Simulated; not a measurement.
**ZnO (P6_3mc): Au_Zn, q = 0**

Wanted: the geometry of Au_Zn at charge 0 in ZnO (P6_3mc), and the states that it brings. We take a cell of 72 host atoms with 1 Zn taken out and 1 Au put in.

Main program and level: unnamed code; plane-wave PAW DFT, r2SCAN; relaxation and single points of a defect supercell.

**1. Starting point**

The cell holds 72 atoms: 35 Zn, 36 O and 1 Au. Cell: a = 9.705 Å, b = 9.705 Å, c = 10.424 Å, α = 90.0°, β = 90.0°, γ = 120.0°. It derives from ZnO (space group P6_3mc). Nearest the centre at fractional (0.444, 0.556, 0.500): Au38 at 0.00 Å, O11 at 1.97 Å, O43 at 1.97 Å, O35 at 1.97 Å, O40 at 1.98 Å, Zn9 at 3.21 Å, Zn41 at 3.21 Å, Zn13 at 3.21 Å.

Known beforehand: the electronic dielectric constant, (5.30, 5.30, 5.34), and the static one, (10.07, 10.07, 10.93), from a response run on this crystal (DFPT, PBEsol) at that run's own cell.

The cell's shortest repeat is 9.7 Å.

The run is spin-polarised, with the moment locked to 1 μB.

**2. Relaxation, r2SCAN**

Random displacements of about 0.05 Å break the site symmetry at the start, so that the relaxation can reach a distorted minimum if there is one. Forces are taken at one point at (¼, ¼, ¼). The electron count is odd, so at least one spin is unpaired; this run locks the moment at 1 μB.

q0_M1.relax/input.yaml reads:

```yaml
crystal:
  lattice:
    - [9.70468648, 0.0, 0.0]
    - [-4.85234324, 8.40450503, 0.0]
    - [0.0, 0.0, 10.424417]
  atoms:
    - { symbol: Zn, position: [0.22222222, 0.11111111, 0.25020876] }
    - { symbol: Zn, position: [0.11111111, 0.22222222, 0.00020876] }
    - { symbol: O, position: [0.22222222, 0.11111111, 0.43994624] }
    - { symbol: O, position: [0.11111111, 0.22222222, 0.18994624] }
    - { symbol: Zn, position: [0.22222222, 0.11111111, 0.75020876] }
    - { symbol: Zn, position: [0.11111111, 0.22222222, 0.50020876] }
    - { symbol: O, position: [0.22222222, 0.11111111, 0.93994624] }
    - { symbol: O, position: [0.11111111, 0.22222222, 0.68994624] }
    - { symbol: Zn, position: [0.22222222, 0.44444444, 0.25020876] }
    - { symbol: Zn, position: [0.11111111, 0.55555556, 0.00020876] }
    - { symbol: O, position: [0.22222222, 0.44444444, 0.43994624] }
    - { symbol: O, position: [0.11111111, 0.55555556, 0.18994624] }
    - { symbol: Zn, position: [0.22222222, 0.44444444, 0.75020876] }
    - { symbol: Zn, position: [0.11111111, 0.55555556, 0.50020876] }
    - { symbol: O, position: [0.22222222, 0.44444444, 0.93994624] }
    - { symbol: O, position: [0.11111111, 0.55555556, 0.68994624] }
    - { symbol: Zn, position: [0.22222222, 0.77777778, 0.25020876] }
    - { symbol: Zn, position: [0.11111111, 0.88888889, 0.00020876] }
    - { symbol: O, position: [0.22222222, 0.77777778, 0.43994624] }
    - { symbol: O, position: [0.11111111, 0.88888889, 0.18994624] }
    - { symbol: Zn, position: [0.22222222, 0.77777778, 0.75020876] }
    - { symbol: Zn, position: [0.11111111, 0.88888889, 0.50020876] }
    - { symbol: O, position: [0.22222222, 0.77777778, 0.93994624] }
    - { symbol: O, position: [0.11111111, 0.88888889, 0.68994624] }
    - { symbol: Zn, position: [0.55555556, 0.11111111, 0.25020876] }
    - { symbol: Zn, position: [0.44444444, 0.22222222, 0.00020876] }
    - { symbol: O, position: [0.55555556, 0.11111111, 0.43994624] }
    - { symbol: O, position: [0.44444444, 0.22222222, 0.18994624] }
    - { symbol: Zn, position: [0.55555556, 0.11111111, 0.75020876] }
    - { symbol: Zn, position: [0.44444444, 0.22222222, 0.50020876] }
    - { symbol: O, position: [0.55555556, 0.11111111, 0.93994624] }
    - { symbol: O, position: [0.44444444, 0.22222222, 0.68994624] }
    - { symbol: Zn, position: [0.55555556, 0.44444444, 0.25020876] }
    - { symbol: Zn, position: [0.44444444, 0.55555556, 0.00020876] }
    - { symbol: O, position: [0.55555556, 0.44444444, 0.43994624] }
    - { symbol: O, position: [0.44444444, 0.55555556, 0.18994624] }
    - { symbol: Zn, position: [0.55555556, 0.44444444, 0.75020876] }
    - { symbol: Au, position: [0.44444444, 0.55555556, 0.50020876] }
    - { symbol: O, position: [0.55555556, 0.44444444, 0.93994624] }
    - { symbol: O, position: [0.44444444, 0.55555556, 0.68994624] }
    - { symbol: Zn, position: [0.55555556, 0.77777778, 0.25020876] }
    - { symbol: Zn, position: [0.44444444, 0.88888889, 0.00020876] }
    - { symbol: O, position: [0.55555556, 0.77777778, 0.43994624] }
    - { symbol: O, position: [0.44444444, 0.88888889, 0.18994624] }
    - { symbol: Zn, position: [0.55555556, 0.77777778, 0.75020876] }
    - { symbol: Zn, position: [0.44444444, 0.88888889, 0.50020876] }
    - { symbol: O, position: [0.55555556, 0.77777778, 0.93994624] }
    - { symbol: O, position: [0.44444444, 0.88888889, 0.68994624] }
    - { symbol: Zn, position: [0.88888889, 0.11111111, 0.25020876] }
    - { symbol: Zn, position: [0.77777778, 0.22222222, 0.00020876] }
    - { symbol: O, position: [0.88888889, 0.11111111, 0.43994624] }
    - { symbol: O, position: [0.77777778, 0.22222222, 0.18994624] }
    - { symbol: Zn, position: [0.88888889, 0.11111111, 0.75020876] }
    - { symbol: Zn, position: [0.77777778, 0.22222222, 0.50020876] }
    - { symbol: O, position: [0.88888889, 0.11111111, 0.93994624] }
    - { symbol: O, position: [0.77777778, 0.22222222, 0.68994624] }
    - { symbol: Zn, position: [0.88888889, 0.44444444, 0.25020876] }
    - { symbol: Zn, position: [0.77777778, 0.55555556, 0.00020876] }
    - { symbol: O, position: [0.88888889, 0.44444444, 0.43994624] }
    - { symbol: O, position: [0.77777778, 0.55555556, 0.18994624] }
    - { symbol: Zn, position: [0.88888889, 0.44444444, 0.75020876] }
    - { symbol: Zn, position: [0.77777778, 0.55555556, 0.50020876] }
    - { symbol: O, position: [0.88888889, 0.44444444, 0.93994624] }
    - { symbol: O, position: [0.77777778, 0.55555556, 0.68994624] }
    - { symbol: Zn, position: [0.88888889, 0.77777778, 0.25020876] }
    - { symbol: Zn, position: [0.77777778, 0.88888889, 0.00020876] }
    - { symbol: O, position: [0.88888889, 0.77777778, 0.43994624] }
    - { symbol: O, position: [0.77777778, 0.88888889, 0.18994624] }
    - { symbol: Zn, position: [0.88888889, 0.77777778, 0.75020876] }
    - { symbol: Zn, position: [0.77777778, 0.88888889, 0.50020876] }
    - { symbol: O, position: [0.88888889, 0.77777778, 0.93994624] }
    - { symbol: O, position: [0.77777778, 0.88888889, 0.68994624] }
  host:
    repeats: [3, 3, 2]
    atoms:
      - { symbol: Zn, position: [0.66666667, 0.33333333, 0.50041752] }
      - { symbol: Zn, position: [0.33333333, 0.66666667, 0.00041752] }
      - { symbol: O, position: [0.66666667, 0.33333333, 0.87989248] }
      - { symbol: O, position: [0.33333333, 0.66666667, 0.37989248] }
basis:
  ecutwfc: 500
  xc_grid: 2
hamiltonian:
  xc: r2scan
  pseudopotentials: { kind: paw, paw: { folder: soft_1 } }
kpoints:
  mp_grid: { grid: [1, 1, 1], shift: [0.25, 0.25, 0.25] }
magnetization:
  spin_polarized: true
  initial_magnetization: 1
  spin_locking: { lock_magnetization: hard }
scf:
  occupations: { method: fixed }
  max_iter: 100
output:
  forces: true
  charged_corrections:
    epsilon: [5.3, 5.3, 5.34]
    static_epsilon: [10.07, 10.07, 10.93]
    defect_position: [0.444444, 0.555556, 0.500209]
relax:
  f_tol: 0.02
  max_steps: 80
  random_displacement: { amplitude: 0.05, seed: 6269 }
checkpoint:
  write: "../q0_M1.relax.run"
  compress: false
  write_wavefunctions: true
  write_every: 100000
```

Launch:

```sh
dft run input.yaml --threads 4 --pin off --max-ram 15073MiB --backend cpu --events-out ev --progress --plain --runs-dir out
```

Numbers of over 12 decimals in the logs are rounded to 6 here.

The log of the run:

```text
[... repeated set-up lines and file paths are left out, and long positions are rounded to six places ...]
Warning: This run holds its total moment fixed (magnetization.spin_locking.lock_magnetization: hard) and mixes its density by anderson or broyden (scf.mixing.algorithm, typed or taken by auto). [...]
Engine: dft, aarch64-unknown-linux-gnu
Pseudopotentials: kind: paw
Pseudopotential: Zn, paw, valence charge 12, recommended cutoff 500 eV (meta_gga), soft_1/Zn.paw
Pseudopotential: O, paw, valence charge 6, recommended cutoff 500 eV (meta_gga), soft_1/O.paw
Pseudopotential: Au, paw, valence charge 19, recommended cutoff 500 eV (meta_gga), soft_1/Au.paw
Functional definition: r2SCAN
  parameter k0 = 0.174
  parameter k1 = 0.065
  parameter a1 = 4.9479
  exchange = r2scan_x(k0 = k0, k1 = k1, a1 = a1)
  correlation = r2scan_c
Crystal: 72 atoms, lattice volume = 850.248 Å³
Basis set: ecut = 500 eV, 21561 PW (Γ), exchange–correlation on 144×144×160 points (8 copies of the dense FFT grid, shifted against one another)
Bands: 400, of which v1, the nominal top of the filled ones, is band 328 counted from 1 (327 counted from 0)
Symmetry: 1 space group operations
k-points: 1
Non-local potential: Zn, projectors of the file, l = 0: 2, l = 1: 2, l = 2: 3, l = 3: 1
Non-local potential: O, projectors of the file, l = 0: 2, l = 1: 2, l = 2: 1
Non-local potential: Au, projectors of the file, l = 0: 3, l = 1: 2, l = 2: 2, l = 3: 1
PAW form: soft (Blöchl's): semilocal exchange-correlation on the pseudo side does not see the compensation charge
PAW frozen core: Zn, regenerated for the run's functional (the file was generated under x = pbe(κ = 0.804, μ = 0.219515), c = pbe(β = 0.066725))
PAW frozen core: O, regenerated for the run's functional (the file was generated under x = pbe(κ = 0.804, μ = 0.219515), c = pbe(β = 0.066725))
PAW frozen core: Au, regenerated for the run's functional (the file was generated under x = pbe(κ = 0.804, μ = 0.219515), c = pbe(β = 0.066725))
PAW one-centre angular grid: Zn, 590 points (default); XC on 160 Gauss nodes
PAW one-centre angular grid: O, 302 points (default); XC on 160 Gauss nodes
PAW one-centre angular grid: Au, 590 points (default); XC on 160 Gauss nodes
Initial density: superposition of atomic densities (chi_scale 0.1, normalization cell, long waves kept (reshape's long-wave potential 0.49 eV rms))
Starting moments: Σ|m| = 1 μB on 72 of 72 sites
Initial wavefunctions: pseudopotential atomic-orbital guess
Functional: x = r2scan, c = r2scan; τ floored in thin density (d = 2e-4 eV/Å³)
SCF iter   1: F=—  HF=-150082.446490 eV  |F-HF|=—  |Δ(HF+E_count)|=         —  Δρ=8.53e-2 (↑7.72e-2 ↓8.53e-2)  dr2=4.31e2  dr2_τ=2.67e0  dr2_m=4.71e-1  M=1.000 μB ∫|m|=1.052 μB  β_m=1.20  ethr=3.10e-3  ⟨swp⟩=5.0  Hψ=3586  notcnv=0  defer=136
preconditioner: auto → Resta (q_TF=auto, 2.612 Å⁻¹)  ε∞=5.7  [insulator: Δε(μ)=0.080 eV  Ē_g=14.908 eV  n_scr=242 (ndim 8)  ℏωp=32.4 eV  f_vac=0.000  ε∞_Penn≈5.7]
spin=Collinear: Resta preconditioning applied to the charge; magnetization (m = ρ↑ − ρ↓) channel mixes plain (no charge-response kernel on spin).
SCF iter   2: F=—  HF=-150054.321041 eV  |F-HF|=—  |Δ(HF+E_count)|=    2.81e1  Δρ=4.01e-2 (↑3.70e-2 ↓4.01e-2)  dr2=3.72e1  dr2_τ=3.18e0  dr2_m=5.75e-1  M=1.000 μB ∫|m|=1.063 μB  β_m=1.20  ethr=3.10e-3  ⟨swp⟩=3.5  Hψ=2124  notcnv=0  defer=140  κ⁻¹=1.0e0(r=1)
SCF iter   3: F=—  HF=-150051.096467 eV  |F-HF|=—  |Δ(HF+E_count)|=    3.22e0  Δρ=2.48e-2 (↑2.48e-2 ↓2.43e-2)  dr2=1.52e1  dr2_τ=1.01e-1  dr2_m=1.12e-1  M=1.000 μB ∫|m|=1.164 μB  β_m=1.20  ethr=3.10e-3  ⟨swp⟩=2.0  Hψ=1536  notcnv=0  defer=140  κ⁻¹=1.1e-2(r=2)
SCF iter   4: F=—  HF=-150048.881648 eV  |F-HF|=—  |Δ(HF+E_count)|=    2.21e0  Δρ=1.04e-2 (↑1.04e-2 ↓1.02e-2)  dr2=2.77e0  dr2_τ=2.52e-2  dr2_m=8.19e-2  M=1.000 μB ∫|m|=1.262 μB  β_m=1.20  ethr=2.32e-3  ⟨swp⟩=2.5  Hψ=1537  notcnv=0  defer=140  κ⁻¹=4.2e-3(r=3)
SCF iter   5: F=—  HF=-150048.929296 eV  |F-HF|=—  |Δ(HF+E_count)|=   4.76e-2  Δρ=5.40e-3 (↑5.40e-3 ↓5.30e-3)  dr2=8.34e-1  dr2_τ=8.58e-3  dr2_m=5.39e-3  M=1.000 μB ∫|m|=1.230 μB  β_m=1.20  ethr=4.22e-4  ⟨swp⟩=2.0  Hψ=1430  notcnv=0  defer=141  κ⁻¹=6.6e-4(r=4)
SCF iter   6: F=—  HF=-150049.139899 eV  |F-HF|=—  |Δ(HF+E_count)|=   2.11e-1  Δρ=3.55e-3 (↑3.30e-3 ↓3.55e-3)  dr2=2.43e-1  dr2_τ=2.58e-3  dr2_m=2.26e-3  M=1.000 μB ∫|m|=1.196 μB  β_m=1.20  ethr=1.27e-4  ⟨swp⟩=2.5  Hψ=1432  notcnv=0  defer=141  κ⁻¹=1.7e-4(r=5)
SCF iter   7: F=—  HF=-150049.276732 eV  |F-HF|=—  |Δ(HF+E_count)|=   1.37e-1  Δρ=2.35e-3 (↑2.29e-3 ↓2.35e-3)  dr2=9.16e-2  dr2_τ=8.48e-4  dr2_m=1.13e-3  M=1.000 μB ∫|m|=1.175 μB  β_m=1.20  ethr=3.72e-5  ⟨swp⟩=2.5  Hψ=1432  notcnv=0  defer=141  κ⁻¹=3.2e-5(r=6)
SCF iter   8: F=—  HF=-150049.297367 eV  |F-HF|=—  |Δ(HF+E_count)|=   2.06e-2  Δρ=1.19e-3 (↑1.18e-3 ↓1.19e-3)  dr2=3.42e-2  dr2_τ=3.85e-4  dr2_m=3.40e-4  M=1.000 μB ∫|m|=1.169 μB  β_m=1.20  ethr=1.40e-5  ⟨swp⟩=2.0  Hψ=1431  notcnv=0  defer=141  κ⁻¹=1.1e-5(r=7)
SCF iter   9: F=—  HF=-150049.292914 eV  |F-HF|=—  |Δ(HF+E_count)|=   4.45e-3  Δρ=5.50e-4 (↑5.36e-4 ↓5.50e-4)  dr2=5.41e-3  dr2_τ=1.20e-4  dr2_m=5.11e-4  M=1.000 μB ∫|m|=1.168 μB  β_m=1.20  ethr=5.23e-6  ⟨swp⟩=2.5  Hψ=1328  notcnv=0  defer=141  κ⁻¹=5.2e-6(r=8)
[...]
relax step   9: F+E_penalty+E_count = -150052.48940529 eV  Δ(F+E_penalty+E_count) = -2.044e-2 eV  max|allowed force component| = 4.924e-1 eV/Å  Δτ_max = 0.1381 Å  (11 SCF iters, dr2 threshold 1.00e-5 eV, accepted)
relax step  10: F+E_penalty+E_count = -150052.50034478 eV  Δ(F+E_penalty+E_count) = -1.094e-2 eV  max|allowed force component| = 1.360e-1 eV/Å  Δτ_max = 0.0789 Å  (9 SCF iters, dr2 threshold 4.69e-5 eV, accepted)
relax step  11: F+E_penalty+E_count = -150052.50817545 eV  Δ(F+E_penalty+E_count) = -7.831e-3 eV  max|allowed force component| = 5.249e-2 eV/Å  Δτ_max = 0.0521 Å  (11 SCF iters, dr2 threshold 1.41e-6 eV, accepted)
[...]
relax step  12: F+E_penalty+E_count = -150052.50896161 eV  Δ(F+E_penalty+E_count) = -7.862e-4 eV  max|allowed force component| = 5.567e-3 eV/Å  Δτ_max = 0.0127 Å  (10 SCF iters, accepted)
NSCF: frozen V_eff on 1 k-points
the band table was solved once a step of the walk had ended and its energy, with any forces and stress, was formed, with the checks that follow a solve (3072 applications of the Hamiltonian). They found nothing against the state; [...]
iter 1 solved again at ethr=1.73e-12 eV; its pass at ethr=3.10e-3 eV (dr2=1.14e-8 eV) is discarded
SCF iter   1: F=—  HF=-150052.508962 eV  |F-HF|=—  |Δ(HF+E_count)|=         —  Δρ=7.81e-7 (↑7.26e-7 ↓7.81e-7)  dr2=1.13e-8  dr2_τ=1.25e-10  dr2_m=1.47e-10  M=1.000 μB ∫|m|=1.155 μB  β_m=1.20  ethr=1.73e-12  ⟨swp⟩=2.0  Hψ=2856  notcnv=0
SCF iter   2: F=-150052.508962 eV  HF=-150052.508962 eV  |F-HF|=5.88e-9  |Δ(HF+E_count)|=   6.55e-9  Δρ=5.79e-7 (↑5.54e-7 ↓5.79e-7)  dr2=7.13e-9  dr2_τ=6.34e-11  dr2_m=1.41e-11  M=1.000 μB ∫|m|=1.155 μB  ethr=1.73e-12  ⟨swp⟩=2.0  Hψ=1463  notcnv=0
SCF 13 converged in 2 iterations: F = -150052.508962 eV  dr2 = 7.13e-9
NSCF: frozen V_eff on 1 k-points
the band table was solved once a step of the walk had ended and its energy, with any forces and stress, was formed, with the checks that follow a solve (2244 applications of the Hamiltonian). They found nothing against the state; [...]
SCF converged after 2 iterations
Stability not checked: this state was not tested for a lower state beside it, because the mixer in use, unlike msr1, does not test its closes by its own steps (another_mixer; see scf.mixing.algorithm and scf.lower_state_search)
Magnetization: 1.0000 μB (328.0000 up, 327.0000 down)
Absolute magnetization: 1.1608 μB (∫|ρ↑−ρ↓|, with the PAW one-centre terms)
Spin contamination: 0.0032 ħ² per cell (⟨S²⟩ above its minimum at these occupations)
Per-site moments (μB) at R_I (Å): [(0.000109812, 0.811127), (0.000181374, 0.810187), (0.00221408, 0.803176), [... 69 left out ...]
Free energy (F): -150052.508962 eV
Harris-Foulkes:  -150052.508962 eV  (|F-HF|=5.88e-9)
Internal energy: -150052.508962 eV  (E = F + TS)
E sigma→0 (E₀):  -150052.508962 eV
Fermi energy:    7.252232 (↑ 7.252232, ↓ 7.159845) eV
--- Per-component energies (eV) ---
  E_band       = 513.650798
  E_kinetic    = 11775.639202
  E_local      = -80312.876870  (includes V_loc(G=0)·N_el)
  E_nonlocal   = 31082.844819
  E_hartree    = 30394.213063
  E_xc         = -5181.687997
  E_vxc        = -5726.749748  (∫ρ·V_xc dr)
  E_paw        = -82841.466900  (= ΣΔE_a)
  E_vpaw       = -17434.284522  (= ΣTr[D̂ρ^β])
  E_aug_tail   = 0.012023  (compensation charges beyond the density's cutoff)
  E_vtau       = 340.640170  (kinetic-family band-sum trace: ∫τ·v_τ [+ j·A + Jᵃ·Aᵃ] dr)
  E_ewald      = -54961.468383
  E_core_change = -7.717919  (= ΣΔE_core)
  E_smearing   = -0.000000  (= −TS)
  E_closure    = 0.000000  (closes the sum)
  Σ components = -150052.508962   (vs F -150052.508962, Δ=0.00e0)
--- Forces (eV/Å), atoms counted from 1 ---
  atom   1  Zn    -0.00089617     0.00101881    -0.00224064
  atom   2  Zn     0.00069427     0.00086636     0.00086905
  [... 6 atoms left out ...]
  atom   9  Zn     0.00084481    -0.00119940    -0.00422137
  [... 1 atom left out ...]
  atom  11  O     -0.00222288    -0.00399186     0.00290027
  [... 1 atom left out ...]
  atom  13  Zn     0.00000073     0.00057815     0.00199410
  [... 19 atoms left out ...]
  atom  33  Zn    -0.00102133    -0.00156523    -0.00548130
  [... 1 atom left out ...]
  atom  35  O      0.00019030     0.00096451     0.00099377
  [... 2 atoms left out ...]
  atom  38  Au    -0.00036746     0.00380768     0.00357413
  [... 1 atom left out ...]
  atom  40  O     -0.00000655     0.00359319    -0.00460610
  atom  41  Zn    -0.00068415    -0.00150037    -0.00266222
  [... 1 atom left out ...]
  atom  43  O      0.00108767     0.00355262     0.00446232
  [... 1 atom left out ...]
  atom  45  Zn    -0.00030631    -0.00194484     0.00311678
  [... 27 atoms left out ...]
  max |Σ_I F_I| component: 6.36e-3 eV/Å
--- Band table (eV) ---
  k-point 0 ↑: bands = ["-99.3774", "-50.6381", "-49.9882", "-49.9568", [... 392 left out ...] "18.0114", "18.0352", "18.0439", "18.1017"]
  k-point 0 ↓: bands = ["-99.1450", "-50.1452", "-49.8064", "-49.7885", [... 392 left out ...] "18.0160", "18.0378", "18.0510", "18.1097"]
--- Relaxed structure (12 steps of the walk, 12 accepted, 0 SCFs on fresh bases) ---
  F+E_penalty+E_count = -150052.50896161 eV   max|allowed force component| = 5.567e-3 eV/Å
  atoms:
    - { symbol: Zn, position: [0.223472, 0.108938, 0.250006] }
    - { symbol: Zn, position: [0.111013, 0.220027, -0.001218] }
    [... 6 atoms left out ...]
    - { symbol: Zn, position: [0.218875, 0.438819, 0.244673] }
    [... 1 atom left out ...]
    - { symbol: O, position: [0.183450, 0.412121, 0.436573] }
    [... 1 atom left out ...]
    - { symbol: Zn, position: [0.220977, 0.442517, 0.749900] }
    [... 19 atoms left out ...]
    - { symbol: Zn, position: [0.555061, 0.444656, 0.248326] }
    [... 1 atom left out ...]
    - { symbol: O, position: [0.554595, 0.445066, 0.434738] }
    [... 2 atoms left out ...]
    - { symbol: Au, position: [0.409374, 0.590701, 0.468170] }
    [... 1 atom left out ...]
    - { symbol: O, position: [0.441974, 0.557778, 0.697154] }
    - { symbol: Zn, position: [0.560880, 0.780747, 0.244742] }
    [... 1 atom left out ...]
    - { symbol: O, position: [0.587974, 0.816596, 0.436579] }
    [... 1 atom left out ...]
    - { symbol: Zn, position: [0.557312, 0.778794, 0.749803] }
    [... 27 atoms left out ...]
```

Run time: 20 min. Hardware: 4 threads of Arm Neoverse V1, shared host; peak memory 5.1 GiB; 79 min of CPU time.

Step by step:

```
step  energy less that of the first step (eV)  largest force component (eV/Å)
   1                                   0.0000                          4.5752
   2                                  -2.2932                          1.1837
   3                                  -2.7413                          0.9829
   4                                  -2.8817                          0.3622
   5                                  -2.9206                          0.4378
   6                                  -2.9649                          0.3760
   7                                  -3.0786                          0.5175
   8                                  -3.1685                          0.2276
   9                                  -3.1890                          0.4924
  10                                  -3.1999                          0.1360
  11                                  -3.2077                          0.0525
  12                                  -3.2085                          0.0056
```

The atoms that moved most (Å, from the sites as typed, ahead of the random displacement, the mean shift of all atoms taken out):

```
atom      dx      dy      dz  length
Au38  -0.509   0.295  -0.329   0.674
 O43   0.128   0.326  -0.030   0.352
 O11  -0.217  -0.272  -0.030   0.349
Zn70   0.156   0.049   0.080   0.182
 Zn6   0.035  -0.157   0.080   0.179
 O40  -0.033   0.019   0.080   0.088
Zn14  -0.074  -0.027   0.025   0.083
Zn46  -0.013   0.078   0.026   0.083
```

The largest force component ends at 0.0056 eV/Å, within the tolerance of 0.02 eV/Å. The energy fell by 3.21 eV, counted from the randomly displaced start.

Neighbours of Au38 at the end:

```
atom  distance (Å)
 O43         2.029
 O11         2.030
 O40         2.450
 O35         2.469
Zn46         2.839
Zn14         2.841
Zn41         2.877
 Zn9         2.880
```

[end of part 1 of 2]

[Logs are printed without paths, hosts, clocks, repeated set-up lines and the standing remarks that a program may print on its own settings, such as how far it seeks lower states.]

[Hosts, paths, dates, database ids (printed as entryN), source tags and the programs' standing remarks are cut or masked in the printed files.]

[A defect's name tells the site on which it was built; relaxed atoms can leave that site.]

[For some hosts the program warned that the k-mesh of the response run may be too coarse for force constants and the static dielectric constant; such warnings are not shown here.]
